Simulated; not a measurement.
## Optical spectrum of LiBr, level by level

Aim: to see which settings the spectrum of LiBr depends on, and what each costs.

Main program and level: unnamed code; DFT, PBE, plane-wave PAW, default files, scalar-relativistic, independent-particle optical response without local fields.

In doubt: masses and optical values from hybrid runs of this build are listed as unsure, which bears on optical spectra.

## 1. The starting structure

Symmetry: Fm-3m, No. 225, cubic system. The conventional cell has a = 5.501 Å, b = 5.501 Å, c = 5.501 Å, α = 90.00°, β = 90.00°, γ = 90.00°. Br has 6 Li at 2.75 Å nearest. Nearest to Li lie 6 Br at 2.75 Å. Farther neighbours and most contacts between anions are not listed.

## 2. Spectrum

With the density converged, the vertical transitions are summed over the zone.

File input.yaml:

```yaml
crystal:
  lattice:
    - [0.0, 2.75065, 2.75065]
    - [2.75065, 0.0, 2.75065]
    - [2.75065, 2.75065, 0.0]
  atoms:
    - { symbol: Br, position: [0.5, 0.5, 0.5] }
    - { symbol: Li, position: [0.0, 0.0, 0.0] }
kpoints:
  mp_grid: { grid: [7, 7, 7] }
scf:
  occupations: { method: fixed }
hamiltonian:
  xc: pbe
  pseudopotentials: { kind: paw }
output:
  optics:
    e_range: [0, 20]
    de: 0.05
    sigma: 0.1
    nscf_kmesh: { grid: [8, 8, 8] }
    bands: { spectra_wanted_up_to: 20 }
```

Command:

```sh
> dft run input.yaml --threads 4 --pin off --max-ram 8192MiB --backend cpu --events-out ev --progress --plain --runs-dir out
```

Numbers of over 12 decimals in the logs are rounded to 6 here.

The log of the run:

```text
[...]
Crystal: 2 atoms, lattice volume = 41.623 Å³
Basis set: ecut = 420 eV, 869 PW (Γ)
Bands: 9, of which v1, the nominal top of the filled ones, is band 5 counted from 1 (4 counted from 0)
[...]
Space group: Fm-3m (ITA 225), of the structure as read, at distance tolerance 3.5e-5 Å
k-points: 20 of 343
[...]
preconditioner: auto → none  [insulator: Δε(μ)=4.935 eV  Ē_g=12.921 eV  n_scr=8 (ndim 8)  ℏωp=16.3 eV  f_vac=0.000  ε∞_Penn≈2.6]
[...]
SCF 1 converged in 6 iterations: F = -2990.959305 eV  dr2 = 8.88e-13
[...]
SCF converged after 6 iterations
Free energy (F): -2990.959305 eV
[...]
Fermi energy:    2.039761 eV
[...]
(head of the table of spectra)
# eps_inf(xx yy zz) = 3.734508 3.734508 3.734508
# eps_inf_bands = all
# eps_inf_summed_bands(xx yy zz) = 3.724508 3.724508 3.724508
# eps_inf_completed(xx yy zz) = 3.734508 3.734508 3.734508
# k_sum = mesh_cells
# eps2_relative_error = 0.0014
# eps_inf_relative_error = 0.0038
# f_sum_n_eff(xx yy zz) = 8.360137 8.360137 8.360137 of n_electrons = 10.000000
# f_sum_n_eff_momentum_only(xx yy zz) = 8.070379 8.070379 8.070379
# n_bands = 23
# n_bands_set_by = photon_energy
# valid_up_to_ev = 27.842809
# evaluated_top_ev = 78.200000
# all_electron_strengths = true
# band_completion = completed
# lanczos_steps = 6
# wanted_up_to_ev = 20.000000
# change_inside_cells = 0.0002 (estimated)
```

Run time: 2.9 s. Hardware: 4 threads of Intel Xeon Platinum 8259CL at 2.50GHz (Skylake/Cascade Lake), shared host; peak memory 0.76 GiB.

Numbers from this step:

- electronic dielectric constant ε∞, mean over x, y and z (by symmetry where fewer were run): 3.735
- absorption onset, first axis (α over 10⁴ cm⁻¹, or the direct gap if that lies higher): 4.938 eV
- main peak of Im epsilon, first axis: 7.569 eV
- least direct gap on the mesh: 4.938 eV
- bands summed: 23
- spectra valid up to: 27.84 eV
- program's estimate of the k-sum error in Im epsilon: 0.14 %
- electrons in the f-sum: 8.360

The Im ε, any direction has structure finer than the step of the table below, so its rows give means over 1 eV, whole bins alone (the curve runs from 0 to 20 eV). Peaks (eV: height): 7.5: 10.8, 8.5: 8.54.

Im ε, any direction against photon energy; means over each step:

| photon energy (eV) | Im ε, any direction |
| --- | --- |
| 4 | 0 |
| 5 | 0.278 |
| 6 | 3.03 |
| 7 | 5.43 |
| 8 | 6.36 |
| 9 | 7.70 |
| 10 | 4.88 |
| 11 | 3.07 |
| 12 | 1.64 |
| 13 | 0.817 |
| 14 | 0.704 |
| 15 | 0.667 |
| 16 | 0.662 |
| 17 | 0.623 |
| 18 | 0.608 |
| 19 | 0.642 |

## 3. Base functional on a coarse mesh, 7×7×7

A hybrid is affordable only on a coarse mesh and without interpolation, so the base functional is run as a yardstick in that way too.

input.yaml, the sections that differ from step 2:

```yaml
kpoints:
  mp_grid: { grid: [5, 5, 5] }
scf:
  occupations: { method: fixed }
  n_extra_bands: 12
output:
  optics:
    e_range: [0, 12]
    de: 0.05
    sigma: 0.2
    nscf_kmesh: { grid: [7, 7, 7] }
    kdotp_interpolation: "off"
    bands: scf
# crystal, hamiltonian: as in step 2
```

The log of the run:

```text
[...]
Crystal: 2 atoms, lattice volume = 41.623 Å³
Basis set: ecut = 420 eV, 869 PW (Γ)
Bands: 17, of which v1, the nominal top of the filled ones, is band 5 counted from 1 (4 counted from 0)
[...]
k-points: 10 of 125
[...]
SCF 1 converged in 10 iterations: F = -2990.957612 eV  dr2 = 4.42e-12
[...]
SCF converged after 10 iterations
Free energy (F): -2990.957612 eV
[...]
Fermi energy:    2.041504 eV
[...]
(head of the table of spectra)
# eps_inf(xx yy zz) = 3.715774 3.715774 3.715774
# eps_inf_bands = summed_by_request
# eps_inf_summed_bands(xx yy zz) = 3.715774 3.715774 3.715774
# k_sum = mesh_points (output.optics.kdotp_interpolation: off)
# eps_inf_relative_error = 0.0138
# f_sum_n_eff(xx yy zz) = 7.867864 7.867864 7.867864 of n_electrons = 10.000000
# f_sum_n_eff_momentum_only(xx yy zz) = 7.636290 7.636290 7.636290
# n_bands = 17
# valid_up_to_ev = 21.728954
# evaluated_top_ev = 74.800000
# all_electron_strengths = true
```

It took 1.2 s on 4 threads; peak memory 0.5 GiB; 3 s of CPU time.

Read-outs, printed or worked out from the files:

| Property | Result |
| --- | --- |
| electronic dielectric constant ε∞, mean over x, y and z (by symmetry where fewer were run) | 3.716 |
| least direct gap on the mesh | 4.937 eV |
| bands summed | 17 |
| spectra valid up to | 21.73 eV |
| electrons in the f-sum | 7.868 |

The sum runs over mesh points 0.28 Å⁻¹ apart with no interpolation, so peaks are partly noise of the mesh and static values carry its error.

The runs together. Table of Im ε by photon energy; read off at these points:

| photon energy (eV) | base run | base functional on a coarse mesh, 7×7×7 |
| --- | --- | --- |
| 4.0 | 0 | 0 |
| 4.5 | 0 | 0.00332 |
| 5.0 | 0.214 | 0.356 |
| 5.5 | 0.766 | 1.16 |
| 6.0 | 3.21 | 3.50 |
| 6.5 | 4.77 | 2.69 |
| 7.0 | 4.73 | 5.76 |
| 7.5 | 10.1 | 7.21 |
| 8.0 | 3.95 | 6.66 |
| 8.5 | 8.54 | 8.65 |
| 9.0 | 7.46 | 8.25 |
| 9.5 | 6.24 | 7.91 |
| 10.0 | 4.25 | 2.40 |
| 10.5 | 4.54 | 5.29 |
| 11.0 | 2.98 | 2.45 |
| 11.5 | 2.05 | 2.18 |
| 12.0 | 1.99 | 1.97 |
| 12.5 | 1.01 | - |
| 13.0 | 0.777 | - |
| 13.5 | 0.733 | - |
| 14.0 | 0.742 | - |
| 14.5 | 0.641 | - |
| 15.0 | 0.678 | - |
| 15.5 | 0.684 | - |
| 16.0 | 0.643 | - |
| 16.5 | 0.643 | - |
| 17.0 | 0.626 | - |
| 17.5 | 0.599 | - |
| 18.0 | 0.600 | - |
| 18.5 | 0.632 | - |
| 19.0 | 0.607 | - |
| 19.5 | 0.560 | - |
| 20.0 | 0.371 | - |

ε∞ goes from 3.73 to 3.72 and the least direct gap stays at 4.94 eV, in 41 % of the base run's time. The lines are 0.2 eV wide here and 0.1 eV there, which moves peaks by itself. This run lacks the estimate for the higher bands; the summed bands alone gave 3.72 in the other.

## 4. Hybrid HSE06

With a share of exact exchange the empty bands move up; the electron-hole attraction is still left out at this level.

This step: DFT, HSE06, plane-wave PAW, default files, scalar-relativistic, independent-particle optical response without local fields.

Edit input.yaml of step 3 so:

```diff
@@ -14,3 +14,3 @@
 hamiltonian:
-  xc: pbe
+  xc: hse06
   pseudopotentials: { kind: paw }
@@ -22,3 +22,2 @@
     nscf_kmesh: { grid: [7, 7, 7] }
-    kdotp_interpolation: "off"
     bands: scf
```

The log of the run:

```text
[...]
Crystal: 2 atoms, lattice volume = 41.623 Å³
Basis set: ecut = 420 eV, 869 PW (Γ)
Bands: 17, of which v1, the nominal top of the filled ones, is band 5 counted from 1 (4 counted from 0)
[...]
k-points: 10 of 125
[...]
SCF 3 converged in 6 iterations: F = -2993.044519 eV  dr2 = 3.28e-12
[...]
SCF 4 converged in 2 iterations: F = -2993.044519 eV  dr2 = 5.13e-12
[...]
Free energy (F): -2993.044519 eV
[...]
Fermi energy:    1.219738 eV
[...]
(head of the table of spectra)
# eps_inf(xx yy zz) = 3.234101 3.234101 3.234101
# eps_inf_bands = summed_by_request
# eps_inf_summed_bands(xx yy zz) = 3.234101 3.234101 3.234101
# k_sum = mesh_points (a hybrid's exchange is known at the k-points alone)
# f_sum_n_eff(xx yy zz) = 8.718061 8.718061 8.718061 of n_electrons = 10.000000
# f_sum_n_eff_momentum_only(xx yy zz) = 6.769817 6.769817 6.769817
# n_bands = 17
# valid_up_to_ev = 13.376939
# evaluated_top_ev = 79.600000
# all_electron_strengths = true
```

Elapsed: 99 s, on 4 threads; peak memory 0.95 GiB; 6.2 min of CPU time.

Numbers from this step:

* electronic dielectric constant ε∞, mean over x, y and z (by symmetry where fewer were run): 3.234
* least direct gap on the mesh: 6.157 eV
* spectra valid up to: 13.38 eV
* electrons in the f-sum: 8.718

The sum runs over mesh points 0.28 Å⁻¹ apart with no interpolation, so peaks are partly noise of the mesh and static values carry its error.

The Im ε has structure finer than the step of the table below, so its rows give means over 0.25 eV, whole bins alone (the curve runs from 0 to 12 eV). Peaks (eV: height): yardstick 6.150: 3.84, 6.750: 6.77, 7.450: 7.47, 8.000: 6.66, 8.500: 8.65, 10.500: 5.29, 11.800: 2.93; hybrid HSE06 8.000: 6.01, 8.700: 6.93, 9.350: 6.41, 9.850: 8.41, 10.300: 8.11, 10.850: 7.71.

The runs together. Table of Im ε by photon energy; means over each step:

| photon energy (eV) | yardstick | hybrid HSE06 |
| --- | --- | --- |
| 4.25 | 2.9e-5 | 0 |
| 4.50 | 0.00873 | 0 |
| 4.75 | 0.178 | 0 |
| 5.00 | 0.317 | 0 |
| 5.25 | 0.149 | 0 |
| 5.50 | 1.16 | 5.4e-5 |
| 5.75 | 2.27 | 0.0117 |
| 6.00 | 3.41 | 0.175 |
| 6.25 | 3.38 | 0.236 |
| 6.50 | 3.17 | 0.126 |
| 6.75 | 6.23 | 1.07 |
| 7.00 | 5.96 | 2.11 |
| 7.25 | 7.01 | 2.81 |
| 7.50 | 6.93 | 2.80 |
| 7.75 | 5.09 | 2.88 |
| 8.00 | 6.21 | 5.51 |
| 8.25 | 5.54 | 5.06 |
| 8.50 | 8.19 | 6.36 |
| 8.75 | 7.67 | 6.51 |
| 9.00 | 8.12 | 4.39 |
| 9.25 | 7.39 | 5.65 |
| 9.50 | 7.69 | 5.12 |
| 9.75 | 5.07 | 7.16 |
| 10.00 | 2.58 | 7.40 |
| 10.25 | 3.55 | 7.72 |
| 10.50 | 5.05 | 6.80 |
| 10.75 | 4.30 | 6.98 |
| 11.00 | 2.57 | 6.23 |
| 11.25 | 2.05 | 2.61 |
| 11.50 | 2.24 | 2.87 |
| 11.75 | 2.76 | 4.02 |

Against “base functional on a coarse mesh, 7×7×7”: ε∞ goes from 3.72 to 3.23 and the least direct gap goes from 4.94 to 6.16 eV, at 84 times that run's time.

## 5. Functional LDA

The cell stays as it is, so only the potential changes with the functional.

This step: DFT, LDA, plane-wave PAW, default files, scalar-relativistic, independent-particle optical response without local fields.

File input.yaml:

```yaml
crystal:
  lattice:
    - [0.0, 2.75065, 2.75065]
    - [2.75065, 0.0, 2.75065]
    - [2.75065, 2.75065, 0.0]
  atoms:
    - { symbol: Br, position: [0.5, 0.5, 0.5] }
    - { symbol: Li, position: [0.0, 0.0, 0.0] }
kpoints:
  mp_grid: { grid: [7, 7, 7] }
scf:
  occupations: { method: fixed }
hamiltonian:
  xc: lda
  pseudopotentials: { kind: paw }
output:
  optics:
    e_range: [0, 20]
    de: 0.05
    sigma: 0.1
    nscf_kmesh: { grid: [8, 8, 8] }
    bands: { spectra_wanted_up_to: 20 }
```

The log of the run:

```text
[...]
Crystal: 2 atoms, lattice volume = 41.623 Å³
Basis set: ecut = 420 eV, 869 PW (Γ)
Bands: 9, of which v1, the nominal top of the filled ones, is band 5 counted from 1 (4 counted from 0)
[...]
k-points: 20 of 343
[...]
SCF 1 converged in 7 iterations: F = -2898.636276 eV  dr2 = 4.28e-13
[...]
SCF converged after 7 iterations
Free energy (F): -2898.636276 eV
[...]
Fermi energy:    1.789310 eV
[...]
(head of the table of spectra)
# eps_inf(xx yy zz) = 3.885330 3.885330 3.885330
# eps_inf_bands = all
# eps_inf_summed_bands(xx yy zz) = 3.875010 3.875010 3.875010
# eps_inf_completed(xx yy zz) = 3.885330 3.885330 3.885330
# k_sum = mesh_cells
# eps2_relative_error = 0.0014
# eps_inf_relative_error = 0.0038
# f_sum_n_eff(xx yy zz) = 8.355864 8.355864 8.355864 of n_electrons = 10.000000
# f_sum_n_eff_momentum_only(xx yy zz) = 8.064638 8.064638 8.064638
# n_bands = 23
# n_bands_set_by = photon_energy
# valid_up_to_ev = 27.682780
# evaluated_top_ev = 77.000000
# all_electron_strengths = true
# band_completion = completed
# lanczos_steps = 6
# wanted_up_to_ev = 20.000000
# change_inside_cells = 0.0002 (estimated)
```

Wall time 2.8 s (4 threads); peak memory 0.76 GiB.

Read-outs, printed or worked out from the files:

| Property | Result |
| --- | --- |
| electronic dielectric constant ε∞, mean over x, y and z (by symmetry where fewer were run) | 3.885 |
| absorption onset, first axis (α over 10⁴ cm⁻¹, or the direct gap if that lies higher) | 4.643 eV |
| main peak of Im epsilon, first axis | 7.409 eV |
| least direct gap on the mesh | 4.643 eV |
| bands summed | 23 |
| spectra valid up to | 27.68 eV |
| electrons in the f-sum | 8.356 |

The Im ε has structure finer than the step of the table below, so its rows give means over 1 eV, whole bins alone (the curve runs from 0 to 20 eV). Peaks (eV: height): base run 7.5: 10.8, 8.5: 8.54; functional LDA 7.4: 10.7, 8.3: 8.68.

The runs together. The Im ε by photon energy; means over each step:

| photon energy (eV) | base run | functional LDA |
| --- | --- | --- |
| 4 | 0 | 9.7e-5 |
| 5 | 0.278 | 0.576 |
| 6 | 3.03 | 4.27 |
| 7 | 5.43 | 6.48 |
| 8 | 6.36 | 6.09 |
| 9 | 7.70 | 7.30 |
| 10 | 4.88 | 4.55 |
| 11 | 3.07 | 2.70 |
| 12 | 1.64 | 1.45 |
| 13 | 0.817 | 0.767 |
| 14 | 0.704 | 0.680 |
| 15 | 0.667 | 0.659 |
| 16 | 0.662 | 0.631 |
| 17 | 0.623 | 0.608 |
| 18 | 0.608 | 0.587 |
| 19 | 0.642 | 0.624 |

ε∞ goes from 3.73 to 3.89, the least direct gap goes from 4.94 to 4.64 eV, the onset goes from 4.94 to 4.64 eV and the main peak goes from 7.57 to 7.41 eV, at about the same cost.

## 6. Spin-orbit coupling

Does spin-orbit coupling matter here? It needs spinor wave functions, so it costs several times more.

This step: DFT, PBE, plane-wave PAW, default files, with spin-orbit coupling, independent-particle optical response without local fields.

Edit input.yaml of step 5 so:

```diff
@@ -13,4 +13,7 @@
 hamiltonian:
-  xc: lda
-  pseudopotentials: { kind: paw }
+  xc: pbe
+  pseudopotentials: { kind: paw_fr }
+magnetization:
+  noncollinear: true
+  spin_orbit: true
 output:
```

The log of the run:

```text
[...]
Crystal: 2 atoms, lattice volume = 41.623 Å³
Basis set: ecut = 420 eV, 869 PW (Γ)
Bands: 18, of which v1, the nominal top of the filled ones, is band 10 counted from 1 (9 counted from 0)
[...]
k-points: 20 of 343
[...]
SCF 1 converged in 8 iterations: F = -2991.316353 eV  dr2 = 3.44e-12
[...]
SCF converged after 8 iterations
Magnetization: |M| = 0.0000 μB,  M = (+0.0000, +0.0000, +0.0000) μB
[...]
Free energy (F): -2991.316353 eV
[...]
Fermi energy:    2.216473 eV
[...]
(head of the table of spectra)
# eps_inf(xx yy zz) = 3.738462 3.738462 3.738462
# eps_inf_bands = all
# eps_inf_summed_bands(xx yy zz) = 3.728450 3.728450 3.728450
# eps_inf_completed(xx yy zz) = 3.738462 3.738462 3.738462
# k_sum = mesh_cells
# eps2_relative_error = 0.0012
# eps_inf_relative_error = 0.0038
# f_sum_n_eff(xx yy zz) = 8.359735 8.359735 8.359735 of n_electrons = 10.000000
# f_sum_n_eff_momentum_only(xx yy zz) = 8.068176 8.068176 8.068176
# n_bands = 46
# n_bands_set_by = photon_energy
# valid_up_to_ev = 27.697549
# evaluated_top_ev = 78.200000
# all_electron_strengths = true
# band_completion = completed
# lanczos_steps = 6
# wanted_up_to_ev = 20.000000
# change_inside_cells = 0.0002 (estimated)
```

Wall time 11 s (4 threads); peak memory 0.98 GiB.

This step gave:

- electronic dielectric constant ε∞, mean over x, y and z (by symmetry where fewer were run): 3.738
- absorption onset, first axis (α over 10⁴ cm⁻¹, or the direct gap if that lies higher): 4.784 eV
- main peak of Im epsilon, first axis: 7.543 eV
- least direct gap on the mesh: 4.761 eV
- bands summed: 46
- spectra valid up to: 27.70 eV
- program's estimate of the k-sum error in Im epsilon: 0.12 %
- electrons in the f-sum: 8.360

The Im ε has structure finer than the step of the table below, so its rows give means over 1 eV, whole bins alone (the curve runs from 0 to 20 eV). Peaks (eV: height): base run 7.5: 10.8, 8.5: 8.54; spin-orbit coupling 7.5: 10.7, 9.2: 7.88.

The runs together. Im ε against photon energy; means over each step:

| photon energy (eV) | base run | spin-orbit coupling |
| --- | --- | --- |
| 4 | 0 | 0 |
| 5 | 0.278 | 0.312 |
| 6 | 3.03 | 3.04 |
| 7 | 5.43 | 5.61 |
| 8 | 6.36 | 6.35 |
| 9 | 7.70 | 7.51 |
| 10 | 4.88 | 4.82 |
| 11 | 3.07 | 3.10 |
| 12 | 1.64 | 1.64 |
| 13 | 0.817 | 0.845 |
| 14 | 0.704 | 0.700 |
| 15 | 0.667 | 0.664 |
| 16 | 0.662 | 0.661 |
| 17 | 0.623 | 0.623 |
| 18 | 0.608 | 0.608 |
| 19 | 0.642 | 0.637 |

ε∞ hardly moves (3.735 to 3.738), the least direct gap goes from 4.94 to 4.76 eV, the onset goes from 4.94 to 4.78 eV and the main peak goes from 7.57 to 7.54 eV, at 3.8 times the base run's time.

## 7. Runs side by side

Times are for 4 threads of Intel Xeon Platinum 8259CL at 2.50GHz (Skylake/Cascade Lake), shared host. The runs compared:

| no. | run | electronic dielectric constant ε∞, mean over x, y and z (by symmetry where fewer were run) | least direct gap on the mesh (eV) | time | memory (GiB) |
| --- | --- | --- | --- | --- | --- |
| 1 | spectrum | 3.735 | 4.938 | 2.9 s | 0.76 |
| 2 | base functional on a coarse mesh, 7×7×7 (k not converged) | 3.716 | 4.937 | 1.2 s | 0.50 |
| 3 | hybrid HSE06 (k not converged) | 3.234 | 6.157 | 99 s | 0.95 |
| 4 | functional LDA | 3.885 | 4.643 | 2.8 s | 0.76 |
| 5 | spin-orbit coupling | 3.738 | 4.761 | 11 s | 0.98 |

## 8. What came out

- electronic dielectric constant ε∞, mean over x, y and z (by symmetry where fewer were run) (independent particles): 3.73
- absorption onset, first axis (α over 10⁴ cm⁻¹, or the direct gap if that lies higher): 4.94 eV
- main peak of Im epsilon, first axis: 7.57 eV

What this shows: ε∞ moves most in “hybrid HSE06, against base functional on a coarse mesh, 7×7×7” (-13 %) and “functional LDA” (+4 %). It changes by under 1 % in “spin-orbit coupling”. Absorption passes 10⁴ cm⁻¹ from the direct gap on, 4.94 eV, in the ultraviolet, so the visible is passed. Across the runs of step 7 the electronic dielectric constant ε∞, mean over x, y and z (by symmetry where fewer were run) runs from 3.23 (hybrid HSE06 (k not converged)) to 3.89 (functional LDA), while the wall time spans a factor of 84. Excitons and phonon-assisted transitions are missing, and so are local fields; PBE gaps are as a rule too small, which pulls the onset down and ε∞ up. In the base run ε includes the program's bounded estimate of what the bands above those summed add.

[Logs are printed without paths, hosts, clocks, repeated set-up lines and the standing remarks that a program may print on its own settings, such as how far it seeks lower states.]

[Hosts, paths, dates, database ids (printed as entryN), source tags and the programs' standing remarks are cut or masked in the printed files.]
